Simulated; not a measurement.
**In2Pt (Damiaoite): the spin part of the Knight shift**

Aim: the contact shift that conduction electrons give to the nuclei of In2Pt (Damiaoite), and how far it is converged.

Main program and level: unnamed code; DFT, PBE, plane-wave PAW, default files (PAW set soft_2), collinear spin, scalar-relativistic.

**1. The starting structure**

The structure is cubic, space group Fm-3m (No. 225). Conventional cell: a = 6.364 Å, b = 6.364 Å, c = 6.364 Å, α = 90.00°, β = 90.00°, γ = 90.00°. Nearest to Pt lie 8 In at 2.76 Å. In has 4 Pt at 2.76 Å nearest. Farther neighbours are not listed.

The cell is an entry of the Crystallography Open Database; it need not be the form that is stable at ambient conditions.

**2. The crystal in a Zeeman field**

A field acting on the spins alone polarises the electrons at the Fermi level, and through exchange the cores. The spin density that this leaves at a nucleus gives the contact field (2μ₀/3) μB ρ_s, and its ratio to B is the isotropic contact shift K; the spin-dipolar anisotropy is not included. The field, 200 T, is far above laboratory fields so that the moment stands clear of numerical noise; it splits the spins by 23 meV, against a smearing of 70 meV. The net moment comes from states near the Fermi level, so the mesh must be dense.

The input, input.yaml:

```yaml
crystal:
  lattice:
    - [0.0, 3.182, 3.182]
    - [3.182, 0.0, 3.182]
    - [3.182, 3.182, 0.0]
  atoms:
    - { symbol: Pt, position: [0.0, 0.0, 0.0] }
    - { symbol: In, position: [0.75, 0.75, 0.75] }
    - { symbol: In, position: [0.25, 0.25, 0.25] }
kpoints:
  mp_grid: { grid: [12, 12, 12] }
scf:
  lower_state_search: "off"
  occupations: { method: fermi_dirac, width: 0.07 }
  convergence: { dr2_threshold: 1.0e-10 }
hamiltonian:
  xc: pbe
output:
  efg: { contact_densities: true, quadrupole_moments_barn: { In: 0.772 } }
  forces: false
  dos: { de: 0.02 }
  write_density: true
  write_potential: true
  elf: true
  volumetric_format: npy
magnetization:
  spin_polarized: true
  magnetic_field: 200
```

On the command line:

```sh
$ dft run input.yaml --threads 4 --pin off --max-ram 8192MiB --backend cpu --events-out ev --progress --plain --runs-dir out
```

Numbers of over 12 decimals in the logs are rounded to 6 here.

What it wrote:

```text
[a pick of lines, long numbers rounded; other set-up, energy and force rows are left out]
Functional definition: PBE
Basis set: ecut = 420 eV, 1243 PW (Γ)
Symmetry: 48 space group operations
k-points: 72 of 1728
SCF iter   1: F=—  HF=-23721.582505 eV  |F-HF|=—  |Δ(HF+E_count)|=         —  Δρ=4.75e-2 (↑4.73e-2 ↓4.75e-2)  dr2=7.97e0  dr2_m=1.62e-5  M=0.014 μB ∫|m|=0.014 μB  β_m=1.00  ethr=3.10e-3  ⟨swp⟩=6.0  Hψ=15675  notcnv=0
preconditioner: auto → Kerker (q_TF=auto, 2.560 Å⁻¹)  [metal: Δε(μ)=0.023 eV  Ē_g=14.170 eV  σ=0.070 eV  W_gap=0.08  n_scr=14 (ndim 8)  ℏωp=27.8 eV  f_vac=0.007  D(μ)=1.23/eV (n_scr^D=8)]
SCF iter   2: F=—  HF=-23720.337594 eV  |F-HF|=—  |Δ(HF+E_count)|=    1.24e0  Δρ=2.25e-2 (↑2.25e-2 ↓2.24e-2)  dr2=1.53e0  dr2_m=6.01e-7  M=0.016 μB ∫|m|=0.016 μB  β_m=0.30  ethr=3.10e-3  ⟨swp⟩=2.0  Hψ=6540  notcnv=0  defer=20
SCF iter   3: F=—  HF=-23718.911756 eV  |F-HF|=—  |Δ(HF+E_count)|=    1.43e0  Δρ=1.78e-2 (↑1.69e-2 ↓1.78e-2)  dr2=8.09e-2  dr2_m=1.47e-1  M=1.613 μB ∫|m|=1.613 μB  ethr=3.10e-3  ⟨swp⟩=2.0  Hψ=5540  notcnv=0  defer=20
SCF iter   4: F=—  HF=-23719.915138 eV  |F-HF|=—  |Δ(HF+E_count)|=         —  Δρ=1.62e-2 (↑1.49e-2 ↓1.62e-2)  dr2=5.92e-2  dr2_m=1.16e-1  M=0.273 μB ∫|m|=0.290 μB  β_m=0.30  ethr=1.84e-4  ⟨swp⟩=2.1  Hψ=6777  notcnv=0  defer=50
SCF iter   5: F=—  HF=-23719.986439 eV  |F-HF|=—  |Δ(HF+E_count)|=   7.13e-2  Δρ=1.21e-2 (↑1.09e-2 ↓1.21e-2)  dr2=3.88e-2  dr2_m=6.20e-2  M=0.211 μB ∫|m|=0.225 μB  β_m=0.30  ethr=1.35e-4  ⟨swp⟩=1.0  Hψ=3838  notcnv=0  defer=50
SCF iter   6: F=—  HF=-23720.032307 eV  |F-HF|=—  |Δ(HF+E_count)|=   4.59e-2  Δρ=7.83e-3 (↑7.31e-3 ↓7.83e-3)  dr2=4.41e-3  dr2_m=3.33e-2  M=0.161 μB ∫|m|=0.171 μB  β_m=0.30  ethr=8.83e-5  ⟨swp⟩=2.2  Hψ=7366  notcnv=0  defer=50
SCF iter   7: F=—  HF=-23720.051671 eV  |F-HF|=—  |Δ(HF+E_count)|=   1.94e-2  Δρ=5.59e-3 (↑5.59e-3 ↓5.56e-3)  dr2=1.93e-3  dr2_m=1.81e-2  M=0.125 μB ∫|m|=0.133 μB  β_m=0.30  ethr=1.00e-5  ⟨swp⟩=1.7  Hψ=4787  notcnv=0  defer=50
SCF iter   8: F=—  HF=-23720.077278 eV  |F-HF|=—  |Δ(HF+E_count)|=         —  Δρ=6.04e-4 (↑5.60e-4 ↓6.04e-4)  dr2=1.04e-3  dr2_m=1.12e-5  M=0.014 μB ∫|m|=0.014 μB  β_m=1.00  ethr=4.38e-6  ⟨swp⟩=5.8  Hψ=12683  notcnv=0  defer=6
SCF iter   9: F=—  HF=-23720.077387 eV  |F-HF|=—  |Δ(HF+E_count)|=   1.09e-4  Δρ=4.35e-4 (↑4.35e-4 ↓4.23e-4)  dr2=7.14e-4  dr2_m=2.18e-7  M=0.016 μB ∫|m|=0.016 μB  β_m=1.00  ethr=2.36e-6  ⟨swp⟩=1.0  Hψ=5040  notcnv=0  defer=6
SCF iter  10: F=—  HF=-23720.077659 eV  |F-HF|=—  |Δ(HF+E_count)|=   2.72e-4  Δρ=2.04e-4 (↑2.04e-4 ↓2.04e-4)  dr2=2.64e-4  dr2_m=1.02e-8  M=0.016 μB ∫|m|=0.016 μB  β_m=0.30  ethr=1.62e-6  ⟨swp⟩=2.6  Hψ=6113  notcnv=0  defer=6
SCF iter  11: F=—  HF=-23720.077683 eV  |F-HF|=—  |Δ(HF+E_count)|=   2.39e-5  Δρ=1.67e-4 (↑1.67e-4 ↓1.66e-4)  dr2=1.84e-4  dr2_m=5.63e-9  M=0.016 μB ∫|m|=0.016 μB  β_m=0.65  ethr=6.00e-7  ⟨swp⟩=1.0  Hψ=3849  notcnv=0  defer=6
SCF iter  12: F=—  HF=-23720.077776 eV  |F-HF|=—  |Δ(HF+E_count)|=   9.37e-5  Δρ=7.85e-5 (↑7.84e-5 ↓7.85e-5)  dr2=4.09e-5  dr2_m=5.32e-10  M=0.016 μB ∫|m|=0.016 μB  β_m=0.81  ethr=4.19e-7  ⟨swp⟩=2.0  Hψ=4711  notcnv=0  defer=6
SCF iter  13: F=—  HF=-23720.077815 eV  |F-HF|=—  |Δ(HF+E_count)|=   3.81e-5  Δρ=1.06e-5 (↑1.06e-5 ↓9.65e-6)  dr2=3.18e-7  dr2_m=8.76e-10  M=0.016 μB ∫|m|=0.016 μB  β_m=0.87  ethr=9.30e-8  ⟨swp⟩=2.0  Hψ=4967  notcnv=0  defer=6
SCF iter  14: F=—  HF=-23720.077812 eV  |F-HF|=—  |Δ(HF+E_count)|=   2.14e-6  Δρ=2.68e-6 (↑2.68e-6 ↓2.53e-6)  dr2=1.16e-8  dr2_m=1.17e-10  M=0.016 μB ∫|m|=0.016 μB  β_m=0.94  ethr=7.23e-10  ⟨swp⟩=2.3  Hψ=6354  notcnv=0  defer=6
SCF iter  15: F=—  HF=-23720.077812 eV  |F-HF|=—  |Δ(HF+E_count)|=   6.46e-9  Δρ=7.43e-7 (↑7.43e-7 ↓7.35e-7)  dr2=1.38e-9  dr2_m=3.69e-13  M=0.016 μB ∫|m|=0.016 μB  β_m=0.97  ethr=2.63e-11  ⟨swp⟩=2.0  Hψ=6286  notcnv=0  defer=6
SCF iter  16: F=-23720.077812 eV  HF=-23720.077812 eV  |F-HF|=3.64e-12  |Δ(HF+E_count)|=  4.29e-10  Δρ=1.04e-7 (↑9.23e-8 ↓1.04e-7)  dr2=2.60e-11  dr2_m=2.68e-13  M=0.016 μB ∫|m|=0.016 μB  β_m=0.98  ethr=1.00e-12  ⟨swp⟩=1.8  Hψ=11296  notcnv=0
SCF iter  17: F=-23720.077812 eV  HF=-23720.077812 eV  |F-HF|=1.82e-11  |Δ(HF+E_count)|=  7.28e-12  Δρ=1.42e-8 (↑1.24e-8 ↓1.42e-8)  dr2=3.97e-13  dr2_m=1.32e-14  M=0.016 μB ∫|m|=0.016 μB  ethr=1.00e-12  ⟨swp⟩=1.0  Hψ=8313  notcnv=0
SCF converged after 17 iterations
Magnetization: 0.0164 μB (22.0082 up, 21.9918 down)
Absolute magnetization: 0.0164 μB (∫|ρ↑−ρ↓|, with the PAW one-centre terms)
Per-site moments (μB) at R_I (Å): [(0.00447548, 1.136723), (0.00193332, 1.136723), (0.00193332, 1.136723)]
Free energy (F): -23720.077812 eV
Fermi energy:    13.676502 eV
--- PAW observables at the nuclei: V_zz in 10²¹ V/m², potentials from the cell's mean, atoms counted from 1 ---
  atom   1  Pt V_zz =    +0.000000   η = 0.0000   by run symmetry: forbidden
            electrostatic potential = -16118.092781 V   contact ρ = 12084618.575483 e/Å³   contact ρ_s (e/Å³): all electrons +0.180439, valence +0.192658
  atom   2  In V_zz =    -0.000000   η = 0.0000   by run symmetry: forbidden   C_q = -0.0000 MHz
            electrostatic potential = -7944.670699 V   contact ρ = 1133011.698009 e/Å³   contact ρ_s (e/Å³): all electrons +0.129871, valence +0.128296
  atom   3  In V_zz =    -0.000000   η = 0.0000   by run symmetry: forbidden   C_q = -0.0000 MHz
            electrostatic potential = -7944.670699 V   contact ρ = 1133011.698009 e/Å³   contact ρ_s (e/Å³): all electrons +0.129871, valence +0.128296
--- Band table (eV; the first three rows and the last of 144) ---
  k-point 0 ↑: bands = ["-84.6939", "-38.9481", "-38.9481", "-38.9481", "-1.1510", "-1.1510", "-0.9618", "-0.9618", "-0.9618", "-0.6373", "-0.6373", "-0.6373", "-0.4034", "-0.4034", "3.6745", "9.3814", "9.3814", "9.3814", "10.7534", "10.7534", "14.6902", "18.0825", "18.0825", "18.0825", "18.3901", "18.3901", "18.3901"]
  k-point 1 ↑: bands = ["-84.6939", "-38.9481", "-38.9481", "-38.9481", "-1.1387", "-1.1387", "-0.9625", "-0.9561", "-0.9561", "-0.6423", "-0.6423", "-0.6391", "-0.4172", "-0.4172", "3.7634", "9.2693", "9.4172", "9.4172", "10.7354", "10.7354", "14.7106", "16.6949", "17.5025", "17.5025", "18.8420", "18.8420", "18.8591"]
  k-point 2 ↑: bands = ["-84.6939", "-38.9483", "-38.9481", "-38.9481", "-1.1028", "-1.1028", "-0.9614", "-0.9393", "-0.9393", "-0.6572", "-0.6572", "-0.6475", "-0.4575", "-0.4575", "4.0276", "8.9777", "9.5134", "9.5134", "10.6937", "10.6937", "14.1771", "15.8936", "16.8074", "16.8074", "18.7004", "18.9455", "18.9455"]
  k-point 71 ↓: bands = ["-84.6687", "-38.9230", "-38.9230", "-38.9226", "-0.9570", "-0.9570", "-0.9330", "-0.8654", "-0.7563", "-0.7563", "-0.7079", "-0.6458", "-0.5806", "-0.5806", "7.8424", "7.8424", "8.8285", "9.3979", "10.5889", "10.8621", "11.1327", "11.1327", "12.6160", "18.4378", "18.4378", "19.9286", "20.2750"]
```

Wall time 16 s (4 threads of Arm Neoverse N1, shared host); peak memory 0.56 GiB; 54 s of CPU time.

The moment is 0.0164 μB a cell, a spin susceptibility of 15.3 × 10⁻⁶ emu per mole of atoms. With 7.769 T for 1 e/Å³:

| site | nucleus | contact shift (ppm) | from valence states | rest (mostly cores) |
| --- | --- | --- | --- | --- |
| Pt | 195Pt | 7010 | 7480 | -475 |
| In | 115In | 5050 | 4980 | 61 |

The split depends on the files: semicore shells that they treat as valence count in the first part.

**3. Is the response linear?**

The shift is a ratio that holds only while the moment grows in step with the field, so the field is doubled.

Changes to input.yaml since step 2:

```diff
@@ -20,9 +20,4 @@
   forces: false
-  dos: { de: 0.02 }
-  write_density: true
-  write_potential: true
-  elf: true
-  volumetric_format: npy
 magnetization:
   spin_polarized: true
-  magnetic_field: 200
+  magnetic_field: 400
```

What it wrote:

```text
[a pick of lines, long numbers rounded; other set-up, energy and force rows are left out]
[...]
Basis set: ecut = 420 eV, 1243 PW (Γ)
Symmetry: 48 space group operations
k-points: 72 of 1728
[...]
SCF converged after 17 iterations
Magnetization: 0.0329 μB (22.0164 up, 21.9836 down)
Absolute magnetization: 0.0329 μB (∫|ρ↑−ρ↓|, with the PAW one-centre terms)
Per-site moments (μB) at R_I (Å): [(0.00895598, 1.136723), (0.0038708, 1.136723), (0.0038708, 1.136723)]
Free energy (F): -23720.078097 eV
Fermi energy:    13.676057 eV
[...]
atom   1  Pt V_zz =    +0.000000   η = 0.0000   by run symmetry: forbidden
[...]
atom   2  In V_zz =    -0.000000   η = 0.0000   by run symmetry: forbidden   C_q = -0.0000 MHz
[...]
atom   3  In V_zz =    -0.000000   η = 0.0000   by run symmetry: forbidden   C_q = -0.0000 MHz
[...]
```

Wall time 16 s (4 threads); peak memory 0.56 GiB.

The moment goes from 0.0164 to 0.0329 μB, a factor of 2.00, and the shift of Pt from 7010 to 7020 ppm. The response is linear on all sites, to 3 % of the larger of shift and valence part or 3 ppm; the largest move is +8 ppm, on Pt.

**4. Other settings**

Each row names what differs in the settings from the first run, the PAW files staying the same unless named (PBE, default files (PAW set soft_2), mesh 12×12×12, fermi dirac smearing of 0.07 eV, cutoff 420 eV, 200 T). Shifts in ppm; times on 4 threads of Arm Neoverse N1, shared host.

| run | time | χ_s (10⁻⁶ emu/mol) | Pt | In |
| --- | --- | --- | --- | --- |
| first run | 16 s | 15.3 | 7010 | 5050 |
| 2000 T | 13 s | 15.7 | 7130 | 4810 |

**5. Summary of results**

| Item | Value |
| --- | --- |
| 195Pt contact shift | 7010 ppm |
| 115In contact shift | 5050 ppm |
| spin susceptibility | 15.3 × 10⁻⁶ emu per mole of atoms |

In words: The spin part of the Knight shift is 7010 ppm on Pt and 5050 ppm on In in the first run. For its size, with shifts under 60 ppm counted as 60, In moves most with the settings. No row of the table has a finer mesh on this cell, so the value may still hold a sampling error. Over the rows of this table on the first cell the shift spans 7010 to 7130 ppm on Pt and 4810 to 5050 ppm on In. 3 further runs of this session (failed, refused or on trial settings) are not shown. The orbital shift is left out; on d- and f-block metals such as Pt it can be large. Spin-orbit coupling is missing.

[Logs are printed without paths, hosts, clocks, repeated set-up lines and the standing remarks that a program may print on its own settings, such as how far it seeks lower states.]

[Hosts, paths, dates, database ids (printed as entryN), source tags and the programs' standing remarks are cut or masked in the printed files.]
